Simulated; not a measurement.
An input for the program (GeS (Pnma)):

```yaml
crystal:
  lattice:
    - [10.481, 0.0, 0.0]
    - [0.0, 3.646, 0.0]
    - [0.0, 0.0, 4.299]
  atoms:
    - { symbol: Ge, position: [0.1221, 0.25, 0.1277] }
    - { symbol: Ge, position: [0.3779, 0.75, 0.6277] }
    - { symbol: Ge, position: [0.6221, 0.25, 0.3723] }
    - { symbol: Ge, position: [0.8779, 0.75, 0.8723] }
    - { symbol: S, position: [0.8495, 0.25, 0.5023] }
    - { symbol: S, position: [0.6505, 0.75, 0.0023] }
    - { symbol: S, position: [0.3495, 0.25, 0.9977] }
    - { symbol: S, position: [0.1505, 0.75, 0.4977] }
kpoints:
  mp_grid: { grid: [2, 4, 4] }
  band_path:
    path:
      - [0.0, 0.0, 0.0]
      - [0.5, 0.0, 0.0]
      - [0.5, 0.5, 0.0]
      - [0.0, 0.5, 0.0]
      - [0.0, 0.0, 0.5]
      - [0.5, 0.0, 0.5]
      - [0.5, 0.5, 0.5]
      - [0.0, 0.5, 0.5]
      - [0.0, 0.0, 0.3]
    npoints: 1
hamiltonian:
  xc: hse06
scf:
  occupations: { method: fixed }
  n_extra_bands: 6
output:
  eigenvalues: true
```

```sh
dft run input.yaml --threads 2 --pin off --max-ram 92160MiB --backend cuda --events-out ev --progress --plain --runs-dir out --devices 1 --max-vram 13GiB  # rebuilt from the run's record
```

**Question.** How long will it take on 1 × NVIDIA H100 80GB HBM3 (shared by 6 runs) with 2 threads of AMD EPYC 7R13 (Zen 3), shared host, and how much memory?

It took 29 s; on shared hardware allow 14 s to 58 s. Peak host memory was 1.4 GiB. The sizes that set the cost: 3225 plane waves a state, 18 irreducible k points and 15 SCF cycles.

Exact exchange couples every pair of k points and filled bands, so it costs far more than a semilocal run.

[Paths, hosts, dates, memory and timing lines, banners, echoed tables and standing remarks are left out of the program output.]

[Logs are printed without paths, hosts, clocks, repeated set-up lines and the standing remarks that a program may print on its own settings, such as how far it seeks lower states.]

[Runs of the session that timed out or met a known fault of the program may be left out.]

[Cells called generated may have been cut or substituted from an entry of the Crystallography Open Database or the Materials Project.]

[Hosts, paths, dates, database ids (printed as entryN), source tags and the programs' standing remarks are cut or masked in the printed files.]
